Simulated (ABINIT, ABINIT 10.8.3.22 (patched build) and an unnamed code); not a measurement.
## Be2C (Fm-3m): Bethe-Salpeter spectra with ABINIT

Aim: the absorption spectrum of Be2C (Fm-3m) with electron-hole interaction, and what each part of the kernel does.

Calculated with ABINIT 10.8.3.22 (patched build) and the unnamed code; PBE and many-body steps on it, plane waves.

This is a report of a sequence of runs, with most program output left out.

The database entry behind the starting cell differs from later determinations by our own check (0.1 to 0.3 % short, probably kX units), so it need not match the best structure at ambient conditions.

## (1) Set-up

Symmetry: Fm-3m, No. 225, cubic system. The conventional cell has a = 4.330 Å, b = 4.330 Å, c = 4.330 Å, α = 90.00°, β = 90.00°, γ = 90.00°. Be has 4 C at 1.87 Å nearest. Nearest to C lie 8 Be at 1.87 Å. Farther neighbours are not listed.

The cell and positions come from the Crystallography Open Database and are kept as given unless a step says otherwise.

## (2) Empty states on the mesh, 4×4×4 mesh, 28 bands

This step: ABINIT 10.8.3.22 (patched build); DFT, PBE, plane waves, norm-conserving pseudopotentials.

The sums over transitions need many empty states on a uniform mesh; this step solves for them.

run.abi reads:

```
acell 3*1.0 Angstrom
rprim 
  -0.000000000000 2.165000000000 2.165000000000
  2.165000000000 0.000000000000 2.165000000000
  2.165000000000 2.165000000000 -0.000000000000
ntypat 2
znucl 4 6
natom 3
typat 1 1 2
xred 
  0.250000000000 0.250000000000 0.250000000000
  0.750000000000 0.750000000000 0.750000000000
  0.000000000000 0.000000000000 0.000000000000
pp_dirpath "pseudos"
pseudos "Be.upf, C.upf"
ecut 38
ngkpt 4 4 4
nshiftk 1
shiftk 0 0 0
kptopt 1
chksymbreak 0
iscf -2
irdden 1
istwfk *1
nband 28
nbdbuf 4
tolwfr 1e-09
nstep 60
prtvol 0
indata_prefix "in"
outdata_prefix "out"
tmpdata_prefix "tmp"
```

Started as:

```console
$ abinit run.abi > log
```

Numbers from this step:

```yaml
gap: 1.174 eV
k_of_the_valence_top: 0, 0, 0
k_of_the_conduction_bottom: 0.5, 0.5, 0
least_direct_gap: 4.172 eV
k_points_computed: 8
lowest_point_of_the_top_converged_band_above_the_valence_top: 37.99 eV
```

On this mesh the gap is 1.174 eV.

The density comes from a self-consistent run that is not shown.

## (3) Screening, 4×4×4 mesh, 24 bands, screening to 119.7 eV

The RPA dielectric matrix is built and inverted for each q.

This step: RPA screening on PBE, plane waves, norm-conserving pseudopotentials.

run.abi: that of step 2 with these lines changed.

```diff
@@ -21,10 +21,11 @@
 chksymbreak 0
-iscf -2
-irdden 1
 istwfk *1
-nband 28
-nbdbuf 4
-tolwfr 1e-09
-nstep 60
-prtvol 0
+occopt 1
+irdwfk 1
+optdriver 3
+nband 24
+ecuteps 4.4
+inclvkb 2
+awtr 1
+symchi 1
 indata_prefix "in"
```

Started as:

```console
$ abinit run.abi > log
```

This step gave:

```yaml
eps_infinity_with_local_fields_on_this_mesh_along_the_program_s_q_direction: 8.250
the_same_without_local_fields: 9.011
plasma_frequency: 28.55 eV
plane_waves_in_the_screening_matrix: 59
```

Local fields lower ε∞ by 8 %. On a Γ-centred mesh this coarse the value itself is usually too large, while a short band sum pulls it down.

## (4) Self-energy, 4×4×4 mesh, 24 bands, screening to 119.7 eV

The self-energy is evaluated for the states that the input lists, and the levels follow from it, in one-shot runs by the linearised quasiparticle equation.

This step: G0W0 on PBE, plane waves, norm-conserving pseudopotentials.

run.abi: that of step 3 with these lines changed.

```diff
@@ -24,8 +24,17 @@
 irdwfk 1
-optdriver 3
+optdriver 4
 nband 24
+gwcalctyp 0
+ecutsigx 38
+symsigma 1
+nkptgw 2
+kptgw 
+  0.0000000000 0.0000000000 0.0000000000
+  0.5000000000 0.5000000000 0.0000000000
+bdgw 
+  4 9
+  5 8
 ecuteps 4.4
-inclvkb 2
-awtr 1
-symchi 1
+irdscr 1
+ppmodel 1
 indata_prefix "in"
```

Started as:

```console
$ abinit run.abi > log
```

Numbers from this step:

- G0W0 gap on the points computed: 1.619 eV
- starting gap on the mesh: 1.174 eV
- k of the valence top: 0, 0, 0
- k of the conduction bottom: 0.5, 0.5, 0
- least direct G0W0 gap on the computed points: 5.113 eV

The gap on the mesh goes from 1.17 eV to 1.62 eV, a correction of +0.44 eV.

The gap opens by 0.445 eV; the next steps shift the empty bands rigidly by 0.445 eV. The least direct G0W0 gap is 5.113 eV, so this shift leaves the direct transitions −0.50 eV off.

## (5) Excitons

Optical absorption needs the electron-hole interaction, solved here in a basis of vertical transitions on the mesh.

This step: Bethe-Salpeter equation on PBE with a scissors shift, plane waves, norm-conserving pseudopotentials.

run.abi: that of step 4 with these lines changed.

```diff
@@ -24,17 +24,17 @@
 irdwfk 1
-optdriver 4
-nband 24
-gwcalctyp 0
-ecutsigx 38
-symsigma 1
-nkptgw 2
-kptgw 
-  0.0000000000 0.0000000000 0.0000000000
-  0.5000000000 0.5000000000 0.0000000000
-bdgw 
-  4 9
-  5 8
-ecuteps 4.4
+optdriver 99
+bs_calctype 1
+mbpt_sciss 0.445 eV
+bs_loband 4
+nband 9
+bs_exchange_term 1
+bs_coulomb_term 11
+bs_coupling 0
+bs_algorithm 1
+bs_freq_mesh 0 11 0.1 eV
+zcut 0.15 eV
+ecuteps 4
+ecutwfn 19
+inclvkb 2
 irdscr 1
-ppmodel 1
 indata_prefix "in"
```

Started as:

```console
$ abinit run.abi > log
```

Numbers from this step:

```yaml
direct_gap_of_the_transition_levels: 4.616 eV
transitions_in_the_window: 576
first_strong_exciton_over_a_fiftieth_of_the_strongest_listed: 4.190 eV
lowest_state: 4.171 eV
binding_of_the_lowest_state_below_the_direct_gap: 0.4453 eV
coulomb_term_of_one_mesh_cell: 0.4543 eV
```

The binding is 0.98 times the screened Coulomb term of one mesh cell (0.45 eV), so it is not shown settled.

The lowest state lies at 4.171 eV, 0.445 eV under the direct gap.

Lines within 3 meV are set at the lowest of them, and the highest group, which the list may cut short, is left out. Lines of the exciton spectrum (strongest = 100):

```csv
position (eV),lines merged,"oscillator strength, relative"
4.171,3,0.0
4.175,2,0.0
4.190,4,100
5.895,1,0.1
5.899,2,13
5.907,1,29
5.915,2,34
```

The ε₂ has structure finer than the step of the table below, so its rows give means over 0.5 eV, whole bins alone (the curve runs from 0 to 10.9 eV). Peaks (eV: height): BSE 4.20: 19.4, 5.90: 17.5, 6.70: 57.0; no electron-hole interaction 4.60: 15.8, 7.80: 71.5; Kohn-Sham, no shift 4.20: 15.5, 7.30: 71.3.

Mean over the three Cartesian directions of q; broadening 0.15 eV; transition window only. Limits: finite bands, cutoff and mesh; coarse k mesh; exciton not shown settled in the k mesh. Table of ε₂ by photon energy; means over each step:

```csv
photon energy (eV),BSE,no electron-hole interaction,"Kohn-Sham, no shift"
0.5,0.0324,0.0226,0.0283
1.0,0.0685,0.0471,0.0597
1.5,0.113,0.0762,0.0984
2.0,0.176,0.114,0.152
2.5,0.278,0.168,0.239
3.0,0.493,0.260,0.423
3.5,1.26,0.463,1.10
4.0,9.33,1.29,8.07
4.5,6.17,9.02,4.65
5.0,1.88,3.62,1.44
5.5,4.23,1.44,2.94
6.0,12.9,3.57,7.80
6.5,34.1,7.75,18.0
7.0,41.4,21.0,36.1
7.5,17.5,39.3,39.5
8.0,7.06,34.0,11.8
8.5,4.24,11.3,4.53
9.0,2.27,4.26,3.72
9.5,0.944,3.36,1.29
10.0,1.93,1.30,2.34
10.5,2.33,2.43,2.84
```

## (6) Triplet (no exchange term)

run.abi: that of step 5 with these lines changed.

```diff
@@ -29,3 +29,3 @@
 nband 9
-bs_exchange_term 1
+bs_exchange_term 0
 bs_coulomb_term 11
@@ -33,3 +33,3 @@
 bs_algorithm 1
-bs_freq_mesh 0 11 0.1 eV
+bs_freq_mesh 0 9 0.05 eV
 zcut 0.15 eV
```

Started as:

```console
$ abinit run.abi > log
```

The lowest triplet lies at 4.151 eV; without spin-orbit coupling triplets are dark, so no spectrum is read.

## (7) Beyond Tamm-Dancoff

run.abi: that of step 6 with these lines changed.

```diff
@@ -29,5 +29,5 @@
 nband 9
-bs_exchange_term 0
+bs_exchange_term 1
 bs_coulomb_term 11
-bs_coupling 0
+bs_coupling 1
 bs_algorithm 1
```

Started as:

```console
$ abinit run.abi > log
```

This step gave:

```
direct gap of the transition levels              : 4.616 eV
transitions in the window                        : 576
lowest state                                     : 4.17 eV
binding of the lowest state below the direct gap : 0.4463 eV
Coulomb term of one mesh cell                    : 0.4543 eV
```

The binding is 0.98 times the screened Coulomb term of one mesh cell (0.45 eV), so it is not shown settled.

The lowest state lies at 4.170 eV, 0.446 eV under the direct gap.

The ε₂ has structure finer than the step of the table below, so its rows give means over 0.25 eV, whole bins alone (the curve runs from 0 to 9 eV). Peaks (eV: height): BSE 4.200: 18.7, 5.900: 17.2, 6.650: 58.1; no electron-hole interaction 4.600: 15.8, 7.750: 71.8; Kohn-Sham, no shift 4.150: 15.7, 7.350: 72.0.

Mean over the three Cartesian directions of q; broadening 0.15 eV; transition window only. Limits: finite bands, cutoff and mesh; coarse k mesh; exciton not shown settled in the k mesh. Table of ε₂ by photon energy; means over each step:

```csv
photon energy (eV),BSE,no electron-hole interaction,"Kohn-Sham, no shift"
0.25,0.0154,0.0111,0.0139
0.50,0.0312,0.0225,0.0282
0.75,0.0478,0.0344,0.0433
1.00,0.0658,0.0470,0.0595
1.25,0.0858,0.0607,0.0774
1.50,0.109,0.0759,0.0979
1.75,0.136,0.0931,0.122
2.00,0.169,0.113,0.151
2.25,0.210,0.137,0.188
2.50,0.266,0.167,0.236
2.75,0.344,0.205,0.305
3.00,0.465,0.257,0.411
3.25,0.674,0.331,0.597
3.50,1.11,0.449,0.992
3.75,2.38,0.664,2.17
4.00,8.43,1.15,7.91
4.25,14.5,2.76,11.8
4.50,4.52,10.3,3.52
4.75,2.08,9.67,1.67
5.00,1.73,2.80,1.37
5.25,2.07,1.54,1.57
5.50,3.47,1.38,2.49
5.75,9.70,1.69,6.57
6.00,14.0,2.95,8.49
6.25,11.8,7.98,6.69
6.50,34.1,7.53,16.2
6.75,47.4,7.48,33.0
7.00,38.9,20.9,30.2
7.25,33.6,33.1,58.2
7.50,15.1,32.3,39.1
7.75,6.22,62.6,12.8
8.00,6.39,29.3,12.9
8.25,7.17,11.6,8.31
8.50,3.18,13.1,3.75
8.75,2.65,6.65,4.58
```

## (8) RPA with local fields (no direct term)

run.abi: that of step 7 with these lines changed.

```diff
@@ -30,6 +30,6 @@
 bs_exchange_term 1
-bs_coulomb_term 11
-bs_coupling 1
-bs_algorithm 1
-bs_freq_mesh 0 9 0.05 eV
+bs_coulomb_term 0
+bs_coupling 0
+bs_algorithm 2
+bs_freq_mesh 0 11 0.1 eV
 zcut 0.15 eV
@@ -39,2 +39,4 @@
 irdscr 1
+bs_haydock_niter 300
+bs_haydock_tol -0.02 0
 indata_prefix "in"
```

Started as:

```console
$ abinit run.abi > log
```

Numbers from this step:

- direct gap of the transition levels: 4.616 eV
- transitions in the window: 576

Mean over the three Cartesian directions of q; broadening 0.15 eV; transition window only. Limits: finite bands, cutoff and mesh; coarse k mesh. Table of ε₂ by photon energy; read off at these points:

```csv
photon energy (eV),BSE,no electron-hole interaction,"Kohn-Sham, no shift"
0.00,0,0,0
0.30,0.012,0.0134,0.0167
0.60,0.0243,0.0272,0.0341
0.90,0.0373,0.0418,0.0527
1.20,0.0515,0.0578,0.0736
1.50,0.0675,0.0758,0.0977
1.80,0.0859,0.0967,0.127
2.10,0.108,0.122,0.164
2.40,0.136,0.154,0.214
2.70,0.172,0.196,0.288
2.90,0.204,0.233,0.360
3.20,0.272,0.312,0.542
3.50,0.384,0.445,0.963
3.80,0.609,0.715,2.46
4.10,1.22,1.47,13.1
4.40,4.18,5.38,5.16
4.60,13.3,15.8,2.25
4.70,12.4,12.3,1.76
5.00,2.50,2.60,1.35
5.30,1.27,1.43,1.64
5.60,1.19,1.42,3.20
5.90,1.70,2.14,10.8
6.20,4.71,6.34,5.96
6.50,6.18,7.03,14.6
6.80,4.57,8.02,33.5
7.10,12.7,31.9,32.1
7.40,26.8,28.8,62.7
7.70,39.1,63.5,13.5
7.90,77.9,47.1,10.9
8.00,51.1,25.9,13.5
8.20,17.2,11.6,9.89
8.50,14.2,14.6,3.55
8.80,14.4,5.06,5.28
9.10,4.75,3.51,2.45
9.40,5.79,4.72,1.25
9.70,1.90,1.57,1.27
10.00,1.28,1.15,3.02
10.30,1.68,1.93,2.33
10.60,3.72,2.31,3.00
10.90,3.47,3.43,1.49
```

## (9) Dielectric constant by perturbation theory

This step: unnamed code; DFT, PBE, linear response to an electric field, plane waves, PAW.

ε∞ sets how strongly the crystal screens. Perturbation theory gives it with local fields and without a sum over empty bands.

input.yaml reads:

```yaml
crystal:
  lattice:
    - [0.0, 2.165, 2.165]
    - [2.165, 0.0, 2.165]
    - [2.165, 2.165, 0.0]
  atoms:
    - { symbol: Be, position: [0.25, 0.25, 0.25] }
    - { symbol: Be, position: [0.75, 0.75, 0.75] }
    - { symbol: C, position: [0.0, 0.0, 0.0] }
kpoints:
  mp_grid: { grid: [8, 8, 8] }
hamiltonian:
  xc: pbe
scf:
  occupations: { method: fixed }
dielectric: {}
```

Started as:

```console
$ dft run input.yaml --threads 1 --pin off --max-ram 1382MiB --backend cpu --events-out ev --progress --plain --runs-dir out
```

It took 9.3 s on 1 thread; peak memory 0.32 GiB.

The field response gives a mean ε∞ of 6.98, which the model screening below takes as its input.

## (10) Model screening

This step: ABINIT 10.8.3.22 (patched build); Bethe-Salpeter equation on PBE with a scissors shift, plane waves, norm-conserving pseudopotentials.

run.abi: that of step 8 with these lines changed.

```diff
@@ -30,3 +30,3 @@
 bs_exchange_term 1
-bs_coulomb_term 0
+bs_coulomb_term 21
 bs_coupling 0
@@ -38,3 +38,4 @@
 inclvkb 2
-irdscr 1
+mdf_epsinf 6.98
+irdden 1
 bs_haydock_niter 300
```

Started as:

```console
$ abinit run.abi > log
```

This step gave:

```yaml
direct_gap_of_the_transition_levels: 4.616 eV
transitions_in_the_window: 576
coulomb_term_of_one_mesh_cell: 0.5369 eV
```

## (11) Empty states on the mesh, 6×6×6 mesh, 21 bands

This step: DFT, PBE, plane waves, norm-conserving pseudopotentials.

run.abi reads:

```
acell 3*1.0 Angstrom
rprim 
  -0.000000000000 2.165000000000 2.165000000000
  2.165000000000 0.000000000000 2.165000000000
  2.165000000000 2.165000000000 -0.000000000000
ntypat 2
znucl 4 6
natom 3
typat 1 1 2
xred 
  0.250000000000 0.250000000000 0.250000000000
  0.750000000000 0.750000000000 0.750000000000
  0.000000000000 0.000000000000 0.000000000000
pp_dirpath "pseudos"
pseudos "Be.upf, C.upf"
ecut 38
ngkpt 6 6 6
nshiftk 1
shiftk 0.11 0.21 0.31
kptopt 3
chksymbreak 0
iscf -2
irdden 1
istwfk *1
nband 21
nbdbuf 4
tolwfr 1e-09
nstep 60
prtvol 0
indata_prefix "in"
outdata_prefix "out"
tmpdata_prefix "tmp"
```

Started as:

```console
$ abinit run.abi > log
```

Numbers from this step:

| Property | Result |
| --- | --- |
| gap | 1.307 eV |
| k of the valence top | 0.0183, 0.035, 0.0517 |
| k of the conduction bottom | 0.0183, -0.465, -0.4483 |
| least direct gap | 4.245 eV |
| k points computed | 216 |
| lowest point of the top converged band, above the valence top | 22.82 eV |

On this mesh the gap is 1.307 eV.

## (12) Denser, shifted k mesh (6×6×6)

This step: Bethe-Salpeter equation on PBE with a scissors shift, plane waves, norm-conserving pseudopotentials.

run.abi: that of step 11 with these lines changed.

```diff
@@ -21,10 +21,23 @@
 chksymbreak 0
-iscf -2
+istwfk *1
+occopt 1
+irdwfk 1
+optdriver 99
+bs_calctype 1
+mbpt_sciss 0.445 eV
+bs_loband 4
+nband 9
+bs_exchange_term 1
+bs_coulomb_term 21
+bs_coupling 0
+bs_algorithm 2
+bs_freq_mesh 0 11 0.1 eV
+zcut 0.15 eV
+ecuteps 3
+ecutwfn 19
+inclvkb 2
+mdf_epsinf 6.98
 irdden 1
-istwfk *1
-nband 21
-nbdbuf 4
-tolwfr 1e-09
-nstep 60
-prtvol 0
+bs_haydock_niter 300
+bs_haydock_tol -0.02 0
 indata_prefix "in"
```

Started as:

```console
$ abinit run.abi > log
```

This step gave:

```yaml
direct_gap_of_the_transition_levels: 4.689 eV
transitions_in_the_window: 1944
coulomb_term_of_one_mesh_cell: 0.3579 eV
```

## (13) Empty states on the mesh, 8×8×8 mesh, 21 bands

This step: DFT, PBE, plane waves, norm-conserving pseudopotentials.

run.abi reads:

```
acell 3*1.0 Angstrom
rprim 
  -0.000000000000 2.165000000000 2.165000000000
  2.165000000000 0.000000000000 2.165000000000
  2.165000000000 2.165000000000 -0.000000000000
ntypat 2
znucl 4 6
natom 3
typat 1 1 2
xred 
  0.250000000000 0.250000000000 0.250000000000
  0.750000000000 0.750000000000 0.750000000000
  0.000000000000 0.000000000000 0.000000000000
pp_dirpath "pseudos"
pseudos "Be.upf, C.upf"
ecut 38
ngkpt 8 8 8
nshiftk 1
shiftk 0.11 0.21 0.31
kptopt 3
chksymbreak 0
iscf -2
irdden 1
istwfk *1
nband 21
nbdbuf 4
tolwfr 1e-09
nstep 60
prtvol 0
indata_prefix "in"
outdata_prefix "out"
tmpdata_prefix "tmp"
```

Started as:

```console
$ abinit run.abi > log
```

This step gave:

```yaml
gap: 1.249 eV
k_of_the_valence_top: 0.0138, 0.0263, 0.0388
k_of_the_conduction_bottom: 0.0138, -0.4737, -0.4612
least_direct_gap: 4.213 eV
k_points_computed: 512
lowest_point_of_the_top_converged_band_above_the_valence_top: 22.76 eV
```

On this mesh the gap is 1.249 eV.

(Continued in part 2 of 2.)

[Paths, hosts, dates, memory and timing lines, banners, echoed tables and standing remarks are left out of the program output.]

[Logs are printed without paths, hosts, clocks, repeated set-up lines and the standing remarks that a program may print on its own settings, such as how far it seeks lower states.]

[Runs of the session that timed out or met a known fault of the program may be left out.]

[Hosts, paths, dates, database ids (printed as entryN), source tags and the programs' standing remarks are cut or masked in the printed files.]

[G0W0 gaps are taken among the corrected bands and points alone; a level outside them can change the order at an edge.]

[Where the unnamed code stands beside ABINIT at settings called matched, ABINIT's density can come from a denser mesh and the files from another edition; pairs whose starting gaps differed by over 0.03 eV were left out, so agreement reads better than it is.]
